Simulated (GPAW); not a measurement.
### InS (Pnnm): one start, several treatments of the self-energy

Symmetry: Pnnm, No. 58, orthorhombic system. The conventional cell has a = 4.443 Å, b = 10.642 Å, c = 3.940 Å, α = 90.00°, β = 90.00°, γ = 90.00°. Nearest to In lie 3 S at 2.56 to 2.58 Å and 1 In at 2.80 Å. Nearest to S lie 3 In at 2.56 to 2.58 Å. Farther neighbours and most contacts between anions are not listed.

* method: DFT, LDA, plane waves, PAW (and 1 further level or step)
* program: GPAW 26.7.0
* settings of one run: cutoff 450 eV, GPAW PAW setups 1.2.1 data release, 4×2×4 k-mesh, nbands 159
* cost: 3 runs, 17 min in all on 4 MPI ranks of Arm Neoverse V1, shared host (the runs of this entry)
* notes: The database entry behind the starting cell differs from later determinations by our own check (old, unrefined inner coordinates). The cell and positions come from the Crystallography Open Database and are kept as given unless a step says otherwise. Limits: no spin-orbit coupling. Bands and cutoff are finite, so the gap is not at the basis limit. The miss can reach some tenths of an eV and take either sign; the mesh is an error of its own. The 4×2×4 mesh is coarse for this cell, which bears on the long-range parts of exchange and screening. Mesh or cutoff lie under what a gap needs, so these runs test behaviour and cost; their gaps are not to be quoted.
* G0W0, Godby-Needs plasmon pole: 1.813 eV
* G0W0 with rALDA vertex: 1.925 eV
* known limits: not at the basis limit; no spin-orbit coupling; coarse k mesh

G0W0 with rALDA vertex: +0.112 eV against G0W0, Godby-Needs plasmon pole, at other bands or cutoff, so not like for like. With the rALDA kernel as a vertex the gap is 1.75 eV (in the polarisability), 1.90 eV (in the self-energy) and 1.84 eV (in both), against 1.81 eV without.

[Runs of the session that timed out or met a known fault of the program may be left out.]

[Hosts, paths, dates, database ids (printed as entryN), source tags and the programs' standing remarks are cut or masked in the printed files.]
